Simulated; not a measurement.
# Ta_i (6-fold void) (0) in a 40-atom cell of KTaO3 (Pm-3m), part 3 of 3

Aim: the structure, spin and electronic states of Ta_i (6-fold void) in KTaO3 (Pm-3m) with charge 0. The model is a cell of 40 host atoms with 1 Ta put in.

Plane-wave PAW DFT, LDA, PBEsol and r2SCAN; relaxation and single points of a defect supercell.

So far. Step 3 (Single point on the relaxed structure): Under LDA at the first k-point of a 2×2×2 shifted mesh, the highest filled state is spin down, spread over 8 of 41 atoms, and the lowest empty one, 0.25 eV above it, is spin down, spread over 8 of 41 atoms. Step 4 (Single point, PBEsol): Under PBEsol at one point at (¼, ¼, ¼), the highest filled state is spin down, spread over 9 of 41 atoms, and the lowest empty one, 0.34 eV above it, is spin down, spread over 11 of 41 atoms.

**5. Single point on the relaxed structure, r2SCAN**

Level of this step: plane-wave PAW DFT, r2SCAN; single point of a neutral defect supercell on the structure relaxed with LDA.

r2SCAN on the same structure is run to see how far the result rests on the functional, though not on the errors that semilocal functionals share. This run also reports how far each state near the gap is spread, and the spin density at the nuclei.

The input, q0_M1.r2scan/input.yaml:

```yaml
crystal:
  checkpoint: "../q0_M1.relax.run"
  host: checkpoint
basis:
  ecutwfc: 500
  xc_grid: 2
hamiltonian:
  xc: r2scan
kpoints:
  mp_grid: { grid: [1, 1, 1], shift: [0.25, 0.25, 0.25] }
magnetization:
  spin_polarized: true
  initial_magnetization: 1
  spin_locking: { lock_magnetization: hard }
scf:
  occupations: { method: fermi_dirac, width: 0.01 }
  max_iter: 100
output:
  forces: true
  eigenvalues: true
  charged_corrections:
    epsilon: 5.45
    static_epsilon: 231.95
    defect_position: [0.25, 0.25, 1.0]
  eigenstates: { localisation: true }
  populations: true
  efg: {}
  band_densities: [{ bands: [v1, v1] }, { bands: [c1, c1] }]
  write_density: true
  write_potential: true
  volumetric_format: npy
checkpoint:
  write: "../q0_M1.r2scan.run"
  compress: false
  write_wavefunctions: false
  write_every: 100000
```

Launch:

```bash
dft run input.yaml --threads 4 --pin off --max-ram 6594MiB --backend cpu --events-out ev --progress --plain --runs-dir out
```

Numbers of over 12 decimals in the logs are rounded to 6 here.

Output:

```text
[...]
Warning: This run holds its total moment fixed (magnetization.spin_locking.lock_magnetization: hard) and mixes its density by anderson or broyden (scf.mixing.algorithm, typed or taken by auto). [...]
[...]
Crystal: 41 atoms, lattice volume = 493.780 Å³
Basis set: ecut = 500 eV, 12533 PW (Γ), exchange–correlation on 120×120×120 points (8 copies of the dense FFT grid, shifted against one another)
Bands: 208, of which v1, the nominal top of the filled ones, is band 167 counted from 1 (166 counted from 0)
Symmetry: 1 space group operations
[...]
k-points: 1
[...]
Starting moments: Σ|m| = 1 μB on 1 of 41 sites
[...]
atom  41  Ta V_zz =   +79.982572   η = 0.1106   by run symmetry: allowed
[...]
--- Band table (eV) ---
[...]
--- Löwdin populations: 41 sites ---
  site symbol       q [e]    m [muB]
     0      K      8.0940     0.0047
     1     Ta     11.4072    -0.0120
     2      O      6.7148     0.0282
  [... 1 atom left out ...]
     4      O      6.7150     0.0280
     5      K      8.0940     0.0047
  [... 5 atoms left out ...]
    11     Ta     11.3980    -0.0266
  [... 2 atoms left out ...]
    14      O      6.7148     0.0280
  [... 7 atoms left out ...]
    22      O      6.7148     0.0282
  [... 8 atoms left out ...]
    31     Ta     11.4076    -0.0122
  [... 8 atoms left out ...]
    40     Ta     12.4502     0.9231
  spilling = 0.005196 (of n_electrons = 333.000000)
--- Band densities, each state counted as filled ---
  window                                       electrons  max residual (eV)  cut levels
  bands: [v1, v1]                    1.000000 + 1.000000             2.7e-5           0
  bands: [c1, c1]                    1.000000 + 1.000000             2.0e-5           0
[key lines of the parts left out:]
SCF converged after 22 iterations
Magnetization: 1.0000 μB (167.0000 up, 166.0000 down)
Free energy (F): -115530.844976 eV
Fermi energy:    12.902714 (↑ 12.799498, ↓ 12.902715) eV
```

Wall time 67 s (4 threads of Intel Xeon Platinum 8488C (Sapphire Rapids), shared host); peak memory 1.9 GiB; 4.1 min of CPU time.

Under r2SCAN at one point at (¼, ¼, ¼) the largest force component on this structure is 0.42 eV/Å, so it isn't at rest in these settings.

Under r2SCAN at one point at (¼, ¼, ¼), the highest filled state is spin down, spread over 9 of 41 atoms, and the lowest empty one, 0.50 eV above it, is spin down, spread over 18 of 41 atoms.

The largest moments in the atoms' spheres: Ta41 0.41, O3 0.03, O23 0.03, O15 0.03, O5 0.03, K6 0.02 μB.

Isotropic hyperfine couplings from the contact spin densities (Fermi contact term with core polarisation, no dipolar part), the largest:

```
atom  isotope  distance from the centre (Å)  contact spin density (e/Å³)  A (MHz)
Ta41    181Ta                          0.01                        -5.11   -410.1
Ta27    181Ta                          4.86                       0.0861      6.9
Ta17    181Ta                          4.85                       0.0854      6.9
 O23      17O                          2.11                       0.0594     -5.3
  O3      17O                          2.11                       0.0593     -5.3
```

Spin density in the ac plane at fractional y = 0.250, through the centre, with atoms of K and O and Ta within 0.45 Å of it.

Ten even steps from '0' (0.00 e/Å³) to '9' (0.22 e/Å³), each cell a mean:
```
1003635510031000000003
0014617830010000000001
0001103420000000000000
0000001110000000000000
0000000000000000000000
0000000000000000000000
0000000000000000000000
0000000000000000000000
0000000000000000000000
0000000000000000000000
0000000000000000000000
0000000000000000000000
0000000000000000000000
0000000000000000000000
0000000000000000000000
0000000000000000000000
0000000000000000000000
0000100000000000000000
0012310100000000000000
0015821310000000000000
1015934720021000000002
1000223200020000000002
```
Columns run along a (7.9 Å), rows up along c (7.9 Å). Atoms in or near the plane, at fractional coordinates: K at (0.25, 0.30), O at (0.98, 0.00), K at (0.25, 0.70), O at (0.00, 0.50), K at (0.75, 0.25), O at (0.52, 0.00), K at (0.75, 0.75), O at (0.50, 0.50), Ta at (0.25, 0.00).

**6. Results**

```json
{
  "charge": "0",
  "total moment": "1.00 μB, locked in the input",
  "energy gained in the first finished relaxation of this state as set up": "5.61 eV, from the start as set up",
  "largest displacement from the places given at the start (LDA)": "0.41 Å",
  "neighbours of Ta41 (LDA)": "O 2.11, O 2.11, O 2.11, O 2.11, K 2.39, K 2.39 Å",
  "highest filled state at the first k-point (LDA, 2×2×2 shifted mesh)": "spin down, spread over 8 of 41 atoms",
  "lowest empty state at the first k-point (LDA, 2×2×2 shifted mesh)": "0.25 eV above it, spin down, spread over 8 of 41 atoms",
  "largest contact hyperfine coupling (LDA, 2×2×2 shifted mesh)": "-247 MHz (181Ta, Ta41)",
  "highest filled state at the first k-point (PBEsol, one point at (¼, ¼, ¼))": "spin down, spread over 9 of 41 atoms",
  "lowest empty state at the first k-point (PBEsol, one point at (¼, ¼, ¼))": "0.34 eV above it, spin down, spread over 11 of 41 atoms",
  "highest filled state at the first k-point (r2SCAN, one point at (¼, ¼, ¼))": "spin down, spread over 9 of 41 atoms",
  "lowest empty state at the first k-point (r2SCAN, one point at (¼, ¼, ¼))": "0.50 eV above it, spin down, spread over 18 of 41 atoms"
}
```

**Reading.** At charge 0 the cell relaxes by 5.61 eV from its start (a figure that depends in part on that start) in its first finished relaxation; after the last one (LDA) atoms stand up to 0.41 Å from the places given at the start; at the first k-point (LDA, 2×2×2 shifted mesh) the highest filled state is spread over 8 of 41 atoms and the lowest empty one lies 0.25 eV above it. The energy fell by 5.613 eV from the randomly displaced start; against the sites as typed, K1 ends farthest off, by 0.41 Å, once the mean shift is taken out. Under LDA at a 2×2×2 shifted mesh the largest force component on this structure is 0.13 eV/Å, so it isn't at rest in these settings. Under PBEsol at one point at (¼, ¼, ¼) the largest force component on this structure is 0.21 eV/Å, so it isn't at rest in these settings. Keep in mind (LDA results): the images are only 7.9 Å apart; the static dielectric constant is over ten times the electronic one, which points to a soft mode and may be far too large; LDA makes the gap too small and tends to spread out bound carriers; spin–orbit coupling, which can matter with heavy atoms, is left out; force components of up to 0.13 eV/Å remain in a run at the final settings.

[Logs are printed without paths, hosts, clocks, repeated set-up lines and the standing remarks that a program may print on its own settings, such as how far it seeks lower states.]

[Hosts, paths, dates, database ids (printed as entryN), source tags and the programs' standing remarks are cut or masked in the printed files.]

[A defect's name tells the site on which it was built; relaxed atoms can leave that site.]

[For some hosts the program warned that the k-mesh of the response run may be too coarse for force constants and the static dielectric constant; such warnings are not shown here.]
